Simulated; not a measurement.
# Sr2GaSbO6 (I4/m): the LDA gap against the k mesh of the density

How far can the k mesh of the density be lowered for the gap of Sr2GaSbO6 (I4/m)?

Program: an electronic-structure code. Level of theory: DFT, LDA, plane waves, PAW; PAW set soft_1. Results are calculated unless marked as measured.

## (1) The starting structure

Symmetry: I4/m, No. 87, tetragonal system. Conventional cell: a = 5.595 Å, b = 5.595 Å, c = 8.106 Å, α = 90.00°, β = 90.00°, γ = 90.00°. Sr has 12 O at 2.61 to 3.07 Å nearest. Ga has 6 O at 2.00 to 2.04 Å nearest. Sb has 6 O at 2.01 Å nearest. O has 1 Ga at 2.00 Å and 1 Sb at 2.01 Å and 4 Sr at 2.61 to 3.07 Å nearest. Nearest to O lie 1 Sb at 2.01 Å and 1 Ga at 2.04 Å and 4 Sr at 2.80 Å. Farther neighbours and most contacts between anions are not listed.

The cell and positions are those that the Materials Project relaxed with its own functionals (PBE, PBE+U or r2SCAN), kept fixed. Spin-orbit coupling is left out unless a step names it.

## (2) k mesh of the density: 2×2×2

Contents of input.yaml:

```yaml
crystal:
  lattice:
    - [-2.797294, 2.797294, 4.052986]
    - [2.797294, -2.797294, 4.052986]
    - [2.797294, 2.797294, -4.052986]
  atoms:
    - { symbol: Sr, position: [0.75, 0.25, 0.5] }
    - { symbol: Sr, position: [0.25, 0.75, 0.5] }
    - { symbol: Ga, position: [0.0, 0.0, 0.0] }
    - { symbol: Sb, position: [0.5, 0.5, 0.0] }
    - { symbol: O, position: [0.791948, 0.708613, 0.500561] }
    - { symbol: O, position: [0.291387, 0.791948, 0.083335] }
    - { symbol: O, position: [0.708613, 0.208052, 0.916665] }
    - { symbol: O, position: [0.208052, 0.291387, 0.499439] }
    - { symbol: O, position: [0.747908, 0.747908, 0.0] }
    - { symbol: O, position: [0.252092, 0.252092, 0.0] }
kpoints:
  mp_grid: { grid: [2, 2, 2] }
  band_path:
    path:
      - [0.0, 0.0, 0.0]
      - [0.0, 0.0, 0.5]
      - [0.25, 0.25, 0.25]
      - [0.0, 0.5, 0.0]
      - [0.5, 0.5, -0.5]
      - [0.36908746, 0.63091254, -0.36908746]
      - [-0.36908746, 0.36908746, 0.36908746]
      - [-0.23817492, 0.23817492, 0.5]
      - [0.0, 0.0, 0.1666666667]
    npoints: 1
hamiltonian:
  xc: lda
  pseudopotentials: { kind: paw, paw: { folder: soft_1 }, xc_functional: pbe }
scf:
  occupations: { method: fixed }
  n_extra_bands: 7
output:
  eigenvalues: true
```

Launch:

```sh
$ dft run input.yaml --threads 24 --pin off --max-ram 82944MiB --backend cuda --events-out ev --progress --plain --runs-dir out --devices 1 --max-vram 78GiB
```

Numbers of over 12 decimals in the logs are rounded to 6 here.

What it wrote:

```text
scf.n_extra_bands = 7 over 42 filled bands (N_el = 84.0): the run solves 49 bands
GPUs: using 1 of 1 available (devices: 1).
Engine: dft, aarch64-unknown-linux-gnu
Pseudopotentials: kind: paw
Pseudopotential: Sr, paw, valence charge 10, recommended cutoff 420 eV (normal), soft_1/Sr.paw
Pseudopotential: Ga, paw, valence charge 13, recommended cutoff 420 eV (normal), soft_1/Ga.paw
Pseudopotential: Sb, paw, valence charge 15, recommended cutoff 420 eV (normal), soft_1/Sb.paw
Pseudopotential: O, paw, valence charge 6, recommended cutoff 420 eV (normal), soft_1/O.paw
Functional definition: SPW92
  exchange = slater_x
  correlation = pw_c
device memory: the entry about to start is reckoned to put 4.5 GiB on a device that reports 169.7 GiB free (of which the cap on the GPU budget leaves the run 78.0 GiB)
GPU FFT provider: cuFFT
GPU libraries: cuBLAS 13.8.1, cuFFT 12.4.0, cuSOLVER 12.3.2
GPU matrix products: emulated (plane waves: as basis.precision tells), large ones in fixed point in workspaces of 1.00 GiB
Crystal: 10 atoms, lattice volume = 126.856 Å³
Basis set: ecut = 420 eV, 2469 PW (Γ)
Bands: 49, of which v1, the nominal top of the filled ones, is band 42 counted from 1 (41 counted from 0)
Symmetry: 8 space group operations
Space group: I4/m (ITA 87), of the structure as read, at distance tolerance 5.0e-5 Å
k-points: 4 of 8
Non-local potential: Sr, projectors of the file, l = 0: 3, l = 1: 2, l = 2: 2
Non-local potential: Ga, projectors of the file, l = 0: 2, l = 1: 2, l = 2: 3, l = 3: 1
Non-local potential: Sb, projectors of the file, l = 0: 2, l = 1: 2, l = 2: 2, l = 3: 1
Non-local potential: O, projectors of the file, l = 0: 2, l = 1: 2, l = 2: 1
PAW form: soft (Blöchl's): semilocal exchange-correlation on the pseudo side does not see the compensation charge
PAW frozen core: Sr, regenerated for the run's functional, and the local potential with it (the file was generated under x = pbe(κ = 0.804, μ = 0.219515), c = pbe(β = 0.066725))
PAW frozen core: Ga, regenerated for the run's functional, and the local potential with it (the file was generated under x = pbe(κ = 0.804, μ = 0.219515), c = pbe(β = 0.066725))
PAW frozen core: Sb, regenerated for the run's functional, and the local potential with it (the file was generated under x = pbe(κ = 0.804, μ = 0.219515), c = pbe(β = 0.066725))
PAW frozen core: O, regenerated for the run's functional, and the local potential with it (the file was generated under x = pbe(κ = 0.804, μ = 0.219515), c = pbe(β = 0.066725))
PAW one-centre angular grid: Sr, 110 points (default); XC on 64 Gauss nodes
PAW one-centre angular grid: Ga, 590 points (default); XC on 64 Gauss nodes
PAW one-centre angular grid: Sb, 590 points (default); XC on 64 Gauss nodes
PAW one-centre angular grid: O, 110 points (default); XC on 64 Gauss nodes
Initial density: superposition of atomic densities (chi_scale 0.1, normalization cell, long waves kept (reshape's long-wave potential 0.00 eV rms))
Initial wavefunctions: pseudopotential atomic-orbital guess
GPU buffer pool allocated for 64000 grid points (all kernels)
GPU transforms: local potential and band sums: pruned to the plane-wave sphere, on 40×40×40
Functional: x = slater, c = lda
SCF iter   1: F=—  HF=-20273.577802 eV  |F-HF|=—  |Δ(HF+E_count)|=         —  Δρ=7.34e-2  dr2=6.66e0  ethr=3.10e-3  ⟨swp⟩=5.8  Hψ=858  notcnv=0  defer=18
preconditioner: auto → Resta (q_TF=auto, 2.547 Å⁻¹)  ε∞=4.0  [insulator: Δε(μ)=1.894 eV  Ē_g=17.070 eV  n_scr=26 (ndim 8)  ℏωp=29.5 eV  f_vac=0.000  ε∞_Penn≈4.0]
SCF iter   2: F=—  HF=-20271.753282 eV  |F-HF|=—  |Δ(HF+E_count)|=    1.82e0  Δρ=3.67e-2  dr2=1.95e0  ethr=3.10e-3  ⟨swp⟩=3.8  Hψ=387  notcnv=0  defer=15
SCF iter   3: F=—  HF=-20271.070766 eV  |F-HF|=—  |Δ(HF+E_count)|=   6.83e-1  Δρ=1.65e-2  dr2=2.55e-1  ethr=2.32e-3  ⟨swp⟩=3.5  Hψ=505  notcnv=0  defer=18
SCF iter   4: F=—  HF=-20270.969981 eV  |F-HF|=—  |Δ(HF+E_count)|=   1.01e-1  Δρ=4.48e-3  dr2=1.83e-2  ethr=3.04e-4  ⟨swp⟩=3.0  Hψ=351  notcnv=0  defer=20
SCF iter   5: F=—  HF=-20270.966962 eV  |F-HF|=—  |Δ(HF+E_count)|=   3.02e-3  Δρ=1.27e-3  dr2=1.47e-3  ethr=2.18e-5  ⟨swp⟩=3.0  Hψ=384  notcnv=0  defer=19
SCF iter   6: F=—  HF=-20270.966319 eV  |F-HF|=—  |Δ(HF+E_count)|=   6.43e-4  Δρ=4.97e-4  dr2=2.52e-4  ethr=1.75e-6  ⟨swp⟩=2.2  Hψ=338  notcnv=0  defer=19
SCF iter   7: F=—  HF=-20270.966247 eV  |F-HF|=—  |Δ(HF+E_count)|=   7.21e-5  Δρ=1.48e-4  dr2=2.10e-5  ethr=3.00e-7  ⟨swp⟩=2.0  Hψ=288  notcnv=0  defer=19
SCF iter   8: F=—  HF=-20270.966175 eV  |F-HF|=—  |Δ(HF+E_count)|=   7.13e-5  Δρ=7.67e-5  dr2=6.06e-6  ethr=2.50e-8  ⟨swp⟩=2.0  Hψ=326  notcnv=0  defer=17
SCF iter   9: F=—  HF=-20270.966175 eV  |F-HF|=—  |Δ(HF+E_count)|=   5.87e-7  Δρ=1.83e-5  dr2=3.96e-7  ethr=7.21e-9  ⟨swp⟩=2.0  Hψ=307  notcnv=0  defer=17
SCF iter  10: F=-20270.966175 eV  HF=-20270.966175 eV  |F-HF|=2.35e-8  |Δ(HF+E_count)|=   2.14e-8  Δρ=4.79e-6  dr2=2.96e-8  ethr=1.19e-10  ⟨swp⟩=14.8  Hψ=978  notcnv=0
SCF 1 converged in 10 iterations: F = -20270.966175 eV  dr2 = 2.96e-8
[...]
device memory: the entry about to start is reckoned to put 7.4 GiB on a device that reports 169.7 GiB free (of which the cap on the GPU budget leaves the run 78.0 GiB)
NSCF: frozen V_eff on 9 k-points
SCF converged after 10 iterations
Free energy (F): -20270.966175 eV
Harris-Foulkes:  -20270.966175 eV  (|F-HF|=2.35e-8)
Internal energy: -20270.966175 eV  (E = F + TS)
E sigma→0 (E₀):  -20270.966175 eV
Fermi energy:    8.976105 eV
--- Per-component energies (eV) ---
  E_band       = -247.504334
  E_kinetic    = 1751.998834
  E_local      = -5874.358057  (includes V_loc(G=0)·N_el)
  E_nonlocal   = 1114.244711
  E_hartree    = 2457.707668
  E_xc         = -930.565847
  E_vxc        = -1002.251230  (∫ρ·V_xc dr)
  E_paw        = -12422.842770  (= ΣΔE_a)
  E_vpaw       = -1152.555725  (= ΣTr[D̂ρ^β])
  E_aug_tail   = 0.004551  (compensation charges beyond the density's cutoff)
  E_ewald      = -6370.612356
  E_core_change = 3.457091  (= ΣΔE_core)
  E_smearing   = -0.000000  (= −TS)
  E_closure    = 0.000000  (closes the sum)
  Σ components = -20270.966175   (vs F -20270.966175, Δ=0.00e0)
--- Band table (eV) ---
  k-point 0: bands = [... 38 lower, 8.3579, 8.3579, 8.9761, 8.9761, 10.1505, 14.3480, 14.6048, 14.7218, ... 3 higher]
  k-point 1: bands = [... 38 lower, 7.8581, 7.9049, 8.1236, 8.9598, 13.2871, 16.0881, 16.1028, 16.3019, ... 3 higher]
  k-point 2: bands = [... 38 lower, 8.3773, 8.4090, 8.4808, 8.5799, 12.7394, 13.7278, 15.9999, 16.1074, ... 3 higher]
  k-point 3: bands = [... 38 lower, 7.9183, 8.1260, 8.1260, 8.9158, 13.4694, 15.7804, 15.8727, 16.0832, ... 3 higher]
```

The job ended after 1 s (1 × NVIDIA GB200 (shared by 2 runs) with 24 threads of Arm Neoverse V2, shared host; peak memory 1 GiB).

This step gave:

```yaml
gap: 1.172 eV
valence_top_at: k = (0.000, 0.000, 0.167)
conduction_bottom_at: Γ
least_direct_gap: 1.174 eV
```

The gap is indirect, with the least direct gap 0.002 eV higher.

## (3) k mesh of the density: 4×4×4

input.yaml, as its differences from that of step 2:

```diff
@@ -17,3 +17,3 @@
 kpoints:
-  mp_grid: { grid: [2, 2, 2] }
+  mp_grid: { grid: [4, 4, 4] }
   band_path:
```

What it wrote:

```text
[...]
GPUs: using 1 of 1 available (devices: 1).
[...]
GPU FFT provider: cuFFT
GPU libraries: cuBLAS 13.8.1, cuFFT 12.4.0, cuSOLVER 12.3.2
[...]
Crystal: 10 atoms, lattice volume = 126.856 Å³
Basis set: ecut = 420 eV, 2469 PW (Γ)
Bands: 49, of which v1, the nominal top of the filled ones, is band 42 counted from 1 (41 counted from 0)
Symmetry: 8 space group operations
[...]
--- Band table (eV; the first three rows and the last of 14) ---
  k-point 0: bands = [... 38 lower, 8.3308, 8.3308, 8.9371, 8.9371, 10.1452, 14.3518, 14.5938, 14.7209, ... 3 higher]
  k-point 1: bands = [... 38 lower, 8.1638, 8.3143, 8.3563, 8.9373, 11.5306, 15.1705, 15.4177, 15.4473, ... 3 higher]
  k-point 2: bands = [... 38 lower, 7.8308, 7.8612, 8.0999, 8.9222, 13.2637, 16.0749, 16.0828, 16.2961, ... 3 higher]
  k-point 13: bands = [... 38 lower, 7.8917, 8.1095, 8.1095, 8.9026, 13.4382, 15.7790, 15.8672, 16.0600, ... 3 higher]
[key lines of the parts left out:]
SCF converged after 10 iterations
Free energy (F): -20271.193743 eV
Fermi energy:    8.937304 eV
```

Wall time 1.4 s (1 × NVIDIA GB200 (shared by 2 runs) with 24 threads); peak memory 1 GiB.

This step gave:

- gap: 1.205 eV
- valence top at: k = (0.000, 0.000, 0.167)
- conduction bottom at: Γ
- least direct gap: 1.208 eV

The gap is 1.205 eV, +0.033 eV from the run before at this level.

## (4) k mesh of the density: 6×6×6 (the default)

input.yaml, the sections that differ from step 3:

```yaml
kpoints:
  mp_grid: { grid: [6, 6, 6] }
  band_path:
    path:
      - [[0.0, 0.0, 0.0], [0.0, 0.0, 0.5], [0.25, 0.25, 0.25], [0.0, 0.5, 0.0], [0.0, 0.0, 0.0], [0.5, 0.5, -0.5], [0.36908746, 0.63091254, -0.36908746]]
      - [[-0.36908746, 0.36908746, 0.36908746], [0.0, 0.0, 0.0]]
      - [[0.0, 0.0, 0.5], [-0.23817492, 0.23817492, 0.5]]
      - [[0.5, 0.5, -0.23817492], [0.5, 0.5, -0.5]]
    npoints: 10
scf:
  occupations: { method: fermi_dirac, width: 0.02 }
  n_extra_bands: 7
# crystal, hamiltonian, output: as in step 3
```

What it wrote:

```text
[...]
GPUs: using 1 of 1 available (devices: 1).
[...]
concurrent solve slots: 18 of 24 are kept, ahead of what memory takes: no pass of the eigensolver takes more rounds on 18
[...]
GPU FFT provider: cuFFT
GPU libraries: cuBLAS 13.8.1, cuFFT 12.4.0, cuSOLVER 12.3.2
[...]
Crystal: 10 atoms, lattice volume = 126.856 Å³
Basis set: ecut = 420 eV, 2469 PW (Γ)
[...]
--- Band table (eV; the first three rows and the last of 36) ---
  k-point 0: bands = [... 38 lower, 8.3307, 8.3307, 8.9368, 8.9368, 10.1453, 14.3518, 14.5937, 14.7209, ... 3 higher]
  k-point 1: bands = [... 38 lower, 8.2489, 8.3978, 8.6240, 8.9395, 10.8339, 14.7627, 15.0058, 15.0202, ... 3 higher]
  k-point 2: bands = [... 38 lower, 8.0288, 8.0496, 8.2221, 8.9309, 12.3129, 15.5993, 15.7652, 15.8771, ... 3 higher]
  k-point 35: bands = [... 38 lower, 7.8916, 8.1095, 8.1095, 8.9026, 13.4380, 15.7789, 15.8671, 16.0599, ... 3 higher]
[key lines of the parts left out:]
SCF converged after 10 iterations
Free energy (F): -20271.195226 eV
Fermi energy:    9.565021 eV
```

Elapsed: 3 s, on 1 × NVIDIA GB200 (shared by 2 runs) with 24 threads; peak memory 0.97 GiB; 8.2 s of CPU time.

This step gave:

- gap: 1.206 eV
- valence top at: k = (0.000, 0.000, 0.167)
- conduction bottom at: Γ
- least direct gap: 1.209 eV

The gap is 1.206 eV, as in the run before at this level.

## (5) k mesh of the density: 8×8×8

input.yaml, the sections that differ from step 4:

```yaml
kpoints:
  mp_grid: { grid: [8, 8, 8] }
  band_path:
    path:
      - [0.0, 0.0, 0.0]
      - [0.0, 0.0, 0.5]
      - [0.25, 0.25, 0.25]
      - [0.0, 0.5, 0.0]
      - [0.5, 0.5, -0.5]
      - [0.36908746, 0.63091254, -0.36908746]
      - [-0.36908746, 0.36908746, 0.36908746]
      - [-0.23817492, 0.23817492, 0.5]
      - [0.0, 0.0, 0.1666666667]
    npoints: 1
scf:
  occupations: { method: fixed }
  n_extra_bands: 7
# crystal, hamiltonian, output: as in step 4
```

What it wrote:

```text
[...]
GPUs: using 1 of 1 available (devices: 1).
[...]
GPU FFT provider: cuFFT
GPU libraries: cuBLAS 13.8.1, cuFFT 12.4.0, cuSOLVER 12.3.2
[...]
Crystal: 10 atoms, lattice volume = 126.856 Å³
Basis set: ecut = 420 eV, 2469 PW (Γ)
Bands: 49, of which v1, the nominal top of the filled ones, is band 42 counted from 1 (41 counted from 0)
Symmetry: 8 space group operations
[...]
--- Band table (eV; the first three rows and the last of 78) ---
  k-point 0: bands = [... 38 lower, 8.3306, 8.3306, 8.9368, 8.9368, 10.1453, 14.3518, 14.5937, 14.7209, ... 3 higher]
  k-point 1: bands = [... 38 lower, 8.2796, 8.3757, 8.7526, 8.9391, 10.5550, 14.5926, 14.8439, 14.8695, ... 3 higher]
  k-point 2: bands = [... 38 lower, 8.1637, 8.3140, 8.3562, 8.9370, 11.5306, 15.1705, 15.4177, 15.4472, ... 3 higher]
  k-point 77: bands = [... 38 lower, 7.8916, 8.1095, 8.1095, 8.9026, 13.4380, 15.7789, 15.8671, 16.0598, ... 3 higher]
[key lines of the parts left out:]
SCF converged after 10 iterations
Free energy (F): -20271.195103 eV
Fermi energy:    8.939147 eV
```

Wall time 2.1 s (1 × NVIDIA GB200 (shared by 2 runs) with 24 threads); peak memory 1 GiB.

This step gave:

| Quantity | Value |
| --- | --- |
| gap | 1.206 eV |
| valence top at | k = (0.000, 0.000, 0.167) |
| conduction bottom at | Γ |
| least direct gap | 1.209 eV |

The gap is 1.206 eV, as in the run before at this level.

## (6) The series

Differences are against the last row; a negative gap means that bands overlap, and a run with a band path holds that path's time. Times are wall times on 1 × NVIDIA GB200 (shared by 2 runs) with 24 threads of Arm Neoverse V2, shared host, good to a factor of about two.

```csv
k mesh of the density,gap (eV),direct gap (eV),gap error (eV),energy error (meV/atom),irreducible k,time
2×2×2,1.172,1.174,−0.034,+22.9,4,1 s
4×4×4,1.205,1.208,−0.0004,+0.1,14,1.4 s
6×6×6,1.206,1.209,+0.000,+0.0,36,3 s
8×8×8,1.206,1.209,+0.000,+0.0,78,2.1 s
```

## (7) Results

- 2×2×2: 1.172 eV
- 4×4×4: 1.205 eV
- 6×6×6: 1.206 eV
- 8×8×8: 1.206 eV

The gap holds to 0.02 eV from 4×4×4 on. At 2×2×2 the gap is off by −0.034 eV and the energy by +23 meV/atom. The gap is read over the mesh and added points near the edges, so meshes differ mainly through the density and, for a hybrid, the exchange operator.

[Paths, hosts, dates, memory and timing lines, banners, echoed tables and standing remarks are left out of the program output.]

[Logs are printed without paths, hosts, clocks, repeated set-up lines and the standing remarks that a program may print on its own settings, such as how far it seeks lower states.]

[Runs of the session that timed out or met a known fault of the program may be left out.]

[Cells called generated may have been cut or substituted from an entry of the Crystallography Open Database or the Materials Project.]

[Hosts, paths, dates, database ids (printed as entryN), source tags and the programs' standing remarks are cut or masked in the printed files.]
